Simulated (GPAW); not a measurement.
# Near-edge structure at the Co L₃ edge of Co3Sn2S2 (R-3m)

What does one-electron theory with a core hole give for the Co L₃ edge of Co3Sn2S2 (R-3m)?

Main program and level: GPAW 26.7.0; X-ray absorption from dipole matrix elements to empty bands, plane-wave PAW LDA.

## (1) Starting point

Symmetry: R-3m, No. 166, trigonal system. Conventional cell: a = 5.357 Å, b = 5.357 Å, c = 13.127 Å, α = 90.00°, β = 90.00°, γ = 120.00°. Sn has 6 Co at 2.68 Å and 6 S at 3.16 Å nearest. Nearest to Sn lie 6 Co at 2.68 Å and 2 S at 2.85 Å. Nearest to Co lie 2 S at 2.17 Å. Nearest to S lie 3 Co at 2.17 Å and 4 Sn at 2.85 to 3.16 Å. Farther neighbours and most contacts between anions are not listed.

Coordinates:

```xyz
7
Lattice="2.6787 1.5465 4.3758 -2.6787 1.5465 4.3758 0.0000 -3.0931 4.3758" Properties=species:S:1:pos:R:3 pbc="T T T"
Sn    0.0000    0.0000    0.0000
Sn    0.0000    0.0000    6.5637
Co   -1.3393    0.7733    2.1879
Co    1.3393    0.7733    2.1879
Co    0.0000   -1.5465    2.1879
S     0.0000    0.0000    9.4123
S     0.0000    0.0000    3.7151
```

## (2) Ground state of the crystal

The ground state comes first: it tells whether the system has a gap, which decides how the excited electron is treated.

File scf.py:

```python
import numpy as np
from ase import Atoms
from ase.parallel import parprint, paropen
from gpaw import GPAW, PW, FermiDirac, Mixer, MixerDif, setup_paths
from gpaw.test import gen
setup_paths.insert(0, '.')
gen('Co', name='nch2p', xcname='LDA', corehole=(2, 1, 0), write_xml=True)
from gpaw.mpi import world
world.barrier()

atoms = Atoms('Sn2Co3S2',
    cell=[[2.678695, 1.54654528, 4.3758],
     [-2.678695, 1.54654528, 4.3758],
     [0, -3.09309056, 4.3758]],
    scaled_positions=[[0, 0, 0],
     [0.5, 0.5, 0.5],
     [0, 0.5, 0],
     [0.5, 0, 0],
     [0, 0, 0.5],
     [0.717, 0.717, 0.717],
     [0.283, 0.283, 0.283]],
    magmoms=[0.0, 0.0, 3.0, 3.0, 3.0, 0.0, 0.0],
    pbc=True)
atoms.calc = calc = GPAW(legacy_gpaw=True, mode=PW(430, force_complex_dtype=True), xc='LDA', setups={2: 'nch2p'},
    kpts={'size': (4, 4, 4), 'gamma': True}, occupations=FermiDirac(0.05),
    charge=0, mixer=MixerDif(0.05, 8, 50), maxiter=150,
    convergence={'density': 0.0001, 'eigenstates': 1e-6}, txt='scf.txt')
energy = atoms.get_potential_energy() + calc.get_reference_energy()
ef = calc.get_fermi_level()
out = dict(energy=energy, fermi=ef, forces=atoms.get_forces().tolist(), magmoms=atoms.get_magnetic_moments().tolist())
parprint(f'all-electron energy {energy:.4f} eV, Fermi level {ef:.4f} eV')
ev = np.array([[calc.get_eigenvalues(k, s) for k in range(len(calc.get_ibz_k_points()))] for s in range(calc.get_number_of_spins())])
out['homo'], out['lumo'], out['counts'] = ev[ev < ef].max(), ev[ev > ef].min(), sorted(set((ev < ef).sum((0, 2)).tolist()))
out['filled'] = (ev[:, 0] < ef).sum(1).tolist()
import json
with paropen('out.json', 'w') as f:
    json.dump(out, f)
```

Started as:

```console
$ OMP_NUM_THREADS=1 mpirun -n 4 gpaw python scf.py
```

Numbers of over 12 decimals in the logs are rounded to 6 here.

The log of the run:

```text
Input parameters:
  convergence: {density: 0.0001,
                eigenstates: 1e-06}
  kpts: {gamma: True,
         size: (4, 4, 4)}
  maxiter: 150
  mixer: {backend: pulay,
          beta: 0.05,
          method: difference,
          nmaxold: 8,
          weight: 50}
  mode: {ecut: 430.0,
         force_complex_dtype: True,
         name: pw}
  occupations: {fixmagmom: False,
                name: fermi-dirac,
                width: 0.05}
  setups: {2: nch2p}

Initialize ...

[... PAW data sets ...]

Reference energy: -470895.141624  # eV

Spin-polarized calculation.
Initial magnetic moment: 9.000000

[... convergence settings ...]
Symmetries present (total): 2
  [... symmetry matrices ...]

64 k-points: 4 x 4 x 4 Monkhorst-Pack grid + [1/8,1/8,1/8]
36 k-points in the irreducible part of the Brillouin zone
       k-points in crystal coordinates                weights
   0:     0.00000000    0.00000000    0.00000000          1/64
   1:     0.00000000    0.00000000    0.25000000          2/64
   2:     0.00000000    0.00000000    0.50000000          1/64
   3:     0.00000000    0.25000000   -0.25000000          2/64
   4:     0.00000000    0.25000000    0.00000000          2/64
   5:     0.00000000    0.25000000    0.25000000          2/64
   6:     0.00000000    0.25000000    0.50000000          2/64
   7:     0.00000000    0.50000000    0.00000000          1/64
   8:     0.00000000    0.50000000    0.25000000          2/64
   9:     0.00000000    0.50000000    0.50000000          1/64
          ...
  35:     0.50000000    0.50000000    0.50000000          1/64

Wave functions: Plane wave expansion
  Cutoff energy: 430.000 eV
  Number of coefficients (min, max): 2181, 2229
  Pulay-stress correction: 0.000000 eV/Ang^3 (de/decut=0.000000)
  Using FFTW library
  Wavefunction extrapolation:
    Improved wavefunction reuse through dual PAW basis

Occupation numbers: Fermi-Dirac:
  width: 0.0500  # eV

Eigensolver
   Davidson(niter=2)

Densities:
  Coarse grid: 27*27*27 grid
  Fine grid: 54*54*54 grid
  Total Charge: 0.000000

Density mixing:
  Method: difference
  Backend: pulay
  Linear mixing parameter: 0.05
  old densities: 8
  Width of damping distribution: 1.1
  Damping of long wavelength oscillations: 50

[... Hamiltonian set-up ...]
Number of atoms: 7
Number of atomic orbitals: 53
Number of bands in calculation: 50
Number of valence electrons: 67
Bands to converge: occupied

... initialized

Initializing position-dependent things.

Density initialized from atomic densities
Creating initial wave functions:
  50 bands from LCAO basis set

           S

           Sn

           S
         Co    Co

          Co
           Sn

Atomic positions and initial magnetic moments

Positions:
   0 Sn     0.000000    0.000000    0.000000    ( 0.0000,  0.0000,  0.0000)
   1 Sn     0.000000    0.000000    6.563700    ( 0.0000,  0.0000,  0.0000)
   2 Co    -1.339347    0.773273    2.187900    ( 0.0000,  0.0000,  3.0000)
   3 Co     1.339347    0.773273    2.187900    ( 0.0000,  0.0000,  3.0000)
   4 Co     0.000000   -1.546545    2.187900    ( 0.0000,  0.0000,  3.0000)
   5 S     -0.000000   -0.000000    9.412346    ( 0.0000,  0.0000,  0.0000)
   6 S     -0.000000   -0.000000    3.715054    ( 0.0000,  0.0000,  0.0000)

Unit cell:
           periodic     x           y           z      points  spacing
  1. axis:    yes    2.678695    1.546545    4.375800    27     0.1620
  2. axis:    yes   -2.678695    1.546545    4.375800    27     0.1620
  3. axis:    yes    0.000000   -3.093091    4.375800    27     0.1620

  Lengths:   5.358622   5.358622   5.358622
  Angles:   59.984784  59.984784  59.984784

Effective grid spacing dv^(1/3) = 0.1768

iter:   1   -50.125717                   +9.0116
iter:   2   -50.950746   -0.48  -1.21    +4.1171
iter:   3   -50.060144   -0.80  -1.28    +1.2193
[...]
iter:  14   -49.419670c  -4.26  -3.59    +0.5708
iter:  15   -49.419538c  -4.90  -3.80    +0.5271
iter:  16   -49.419338c  -4.66  -3.84    +0.4389
[...]
iter:  19   -49.419272c  -6.54c -3.44    +0.4051
[...]
iter:  25   -49.419080c  -6.17c -3.84    +0.2516
iter:  26   -49.419085c  -6.19c -3.75    +0.2726
[...]
iter:  28   -49.419080c  -4.68  -3.57    +0.2465
iter:  29   -49.419082c  -6.42c -3.71    +0.2374
iter:  30   -49.419068c  -6.69c -3.72    +0.2453
iter:  31   -49.419064c  -6.35c -3.82    +0.2263
iter:  32   -49.419047c  -5.30  -3.84    +0.1664
iter:  33   -49.419049c  -7.16c -3.78    +0.1763
[...]
iter:  38   -49.419103c  -5.47  -3.81    +0.1486
[...]
iter:  44   -49.419074c  -7.04c -3.77    +0.1350
iter:  45   -49.419089c  -6.75c -3.89    +0.1266
iter:  46   -49.419034c  -6.50c -3.88    +0.1190
iter:  47   -49.419013c  -6.71c -4.04c   +0.1121

Converged after 47 iterations.

Dipole moment: (-0.000000, 0.000000, 0.000000) |e|*Ang

Total magnetic moment: (0.000000, 0.000000, 0.112118)
Local magnetic moments:
   0 Sn ( 0.000000,  0.000000, -0.000489)
   1 Sn ( 0.000000,  0.000000, -0.000203)
   2 Co ( 0.000000,  0.000000,  0.037901)
   3 Co ( 0.000000,  0.000000,  0.037638)
   4 Co ( 0.000000,  0.000000,  0.037823)
   5 S  ( 0.000000,  0.000000,  0.001141)
   6 S  ( 0.000000,  0.000000,  0.001141)

Energy contributions relative to reference atoms: (reference = -470895.141624)

Kinetic:        +48.221334
Potential:      -38.957891
External:        +0.000000
XC:             -59.381662
Entropy (-ST):   -0.047532
Local:           +0.722972
SIC:             +0.000000
--------------------------
Free energy:    -49.442779
Extrapolated:   -49.419013

Spin contamination: 0.009934 electrons
Showing only first 2 kpts
                      Up                     Down
 Kpt  Band  Eigenvalues  Occupancy  Eigenvalues  Occupancy
  0    31      8.50238    1.00000      8.53159    1.00000
  0    32      8.50255    1.00000      8.53185    1.00000
  0    33      9.24293    0.85254      9.29934    0.65171
  0    34      9.45898    0.07134      9.49470    0.03624

  1    31      8.53641    1.00000      8.56742    1.00000
  1    32      8.60730    1.00000      8.63195    1.00000
  1    33      9.36780    0.32239      9.39894    0.20336
  1    34      9.44940    0.08513      9.49766    0.03423

Fermi level: 9.33066

No gap
No difference between direct/indirect transitions

Forces in eV/Ang:
  0 Sn    0.00000    0.00000    0.00000
  1 Sn    0.00000    0.00000    0.00000
  2 Co    0.00000    0.00000    0.00000
  3 Co    0.00000    0.00000    0.00000
  4 Co    0.00000    0.00000    0.00000
  5 S     0.00053    0.00036    0.95203
  6 S    -0.00053   -0.00036   -0.95203
Scalar-relativistic atomic LDA calculation for Co (Cobalt, Z=27)
Core hole in 2p state (2p occupation: 6.0)
600 radial gridpoints.
|------------------------------------------------|
|------------------------------------------------|
[... the atom generator's iteration count ...]

Energy contributions:
-------------------------
Kinetic:    +1407.487514
XC:           -56.894172
Potential:  -2741.124007
-------------------------
Total:      -1390.530665

state      eigenvalue         ekin         rmax
-----------------------------------------------
1s^2.0 :  -278.329246   360.404936        0.037
2s^2.0 :   -32.958468    66.437405        0.214
2p^6.0 :   -28.277481    64.905163        0.172
3s^2.0 :    -3.742611    14.568668        0.669
3p^6.0 :    -2.407833    12.764863        0.678
3d^7.0 :    -0.310948     8.018762        0.664
4s^2.0 :    -0.208457     1.257002        2.302
4p^0.0 :    -0.050964     0.555593        3.214
-----------------------------------------------
(units: Bohr and Hartree)

Generating PAW setup
Kinetic energy of the core from tauc = 1359.856883
Cutoffs:
rc(s)=1.900
rc(p)=2.000
rc(d)=1.900
rc(vbar)=1.710
rc(comp)=1.900
rc(nct)=2.000

Kinetic energy of the core states: 1348.842173
Charge: 0.0
Core electrons: 18.0
Valence electrons: 9.0
Pseudo-core charge: 1.122927
Shape function alpha=2.770
Pseudo-electron charge 5.474171
state    eigenvalue         norm
--------------------------------
4s(2) :    -0.208457     0.996153
*s    :     0.791543
4p(0) :    -0.050964     0.994237
*p    :     0.949036
3d(7) :    -0.310948     0.336991
*d    :     0.689052
--------------------------------

Diagonalizing with gridspacing h=0.050

state   all-electron     PAW
-------------------------------
4s:      -0.208457    -0.208580
4p:      -0.050964    -0.050994
3d:      -0.310948    -0.311607
*f:                    0.071191
-------------------------------
all-electron energy -470944.5606 eV, Fermi level 9.3307 eV
```

Run time: 2.4 min. Hardware: 4 MPI ranks of Intel Xeon Platinum 8375C at 2.90GHz (Ice Lake), shared host; peak memory 0.36 GiB.

The mesh shows no gap, so the system is treated as a metal and the core electron is put at the Fermi level (neutral cell).

## (3) Reference energy of the cell

The photon energy needs a difference of total energies, so the cell and mesh of the coming hole run are first run without a hole.

This run holds the same structure in another cell (α 60.0 → 90.0°, β 60.0 → 120.0°, γ 60.0 → 120.0°).

scf.py, as its differences from that of step 2:

```diff
@@ -11,12 +11,12 @@
 atoms = Atoms('Sn2Co3S2',
-    cell=[[2.678695, 1.54654528, 4.3758],
-     [-2.678695, 1.54654528, 4.3758],
-     [0, -3.09309056, 4.3758]],
+    cell=[[-5.35739, 0, 0],
+     [2.678695, -4.63963584, 0],
+     [2.678695, 1.54654528, 4.3758]],
     scaled_positions=[[0, 0, 0],
+     [0, 0.5, 0.5],
+     [0.5, 0, 0.5],
+     [0, 0, 0.5],
      [0.5, 0.5, 0.5],
-     [0, 0.5, 0],
-     [0.5, 0, 0],
-     [0, 0, 0.5],
-     [0.717, 0.717, 0.717],
-     [0.283, 0.283, 0.283]],
+     [0.434, 0.717, 0.151],
+     [0.566, 0.283, 0.849]],
     magmoms=[0.0, 0.0, 3.0, 3.0, 3.0, 0.0, 0.0],
@@ -24,3 +24,3 @@
 atoms.calc = calc = GPAW(legacy_gpaw=True, mode=PW(430, force_complex_dtype=True), xc='LDA', setups={2: 'nch2p'},
-    kpts={'size': (4, 4, 4), 'gamma': True}, occupations=FermiDirac(0.05),
+    kpts={'size': (4, 4, 4), 'gamma': True}, occupations=FermiDirac(0.1),
     charge=0, mixer=MixerDif(0.05, 8, 50), maxiter=150,
```

The log of the run:

```text
Input parameters:
  convergence: {density: 0.0001,
                eigenstates: 1e-06}
  kpts: {gamma: True,
         size: (4, 4, 4)}
  maxiter: 150
  mixer: {backend: pulay,
          beta: 0.05,
          method: difference,
          nmaxold: 8,
          weight: 50}
  mode: {ecut: 430.0,
         force_complex_dtype: True,
         name: pw}
  occupations: {fixmagmom: False,
                name: fermi-dirac,
[...]
*s    :     0.791543
4p(0) :    -0.050964     0.994237
*p    :     0.949036
3d(7) :    -0.310948     0.336991
*d    :     0.689052
--------------------------------

Diagonalizing with gridspacing h=0.050

state   all-electron     PAW
-------------------------------
4s:      -0.208457    -0.208580
4p:      -0.050964    -0.050994
3d:      -0.310948    -0.311607
*f:                    0.071191
-------------------------------
all-electron energy -470944.5685 eV, Fermi level 9.3037 eV
[key lines of the parts left out:]
Converged after 16 iterations.
Dipole moment: (-0.000000, 0.000000, -0.000000) |e|*Ang
Free energy:    -49.507752
Fermi level: 9.30366
```

Wall time 59 s (4 MPI ranks); peak memory 0.36 GiB.

Reference energy: -470944.568 eV with the cores included.

(Continued in part 2 of 2.)

[Banner, clock and machine lines of the logs are left out without a mark of their own.]

[Logs are printed without paths, hosts, clocks, repeated set-up lines and the standing remarks that a program may print on its own settings, such as how far it seeks lower states.]

[Hosts, paths, dates, database ids (printed as entryN), source tags and the programs' standing remarks are cut or masked in the printed files.]

[Lists of maxima count a maximum above −3 eV only where it reaches 4 % of the highest in the window and stands out from its surroundings by 2 % of it (1.5 % where it reaches 55 %); shoulders and weaker maxima are passed over, and of the rest the first, up to two pre-edge ones and the few strongest are named.]
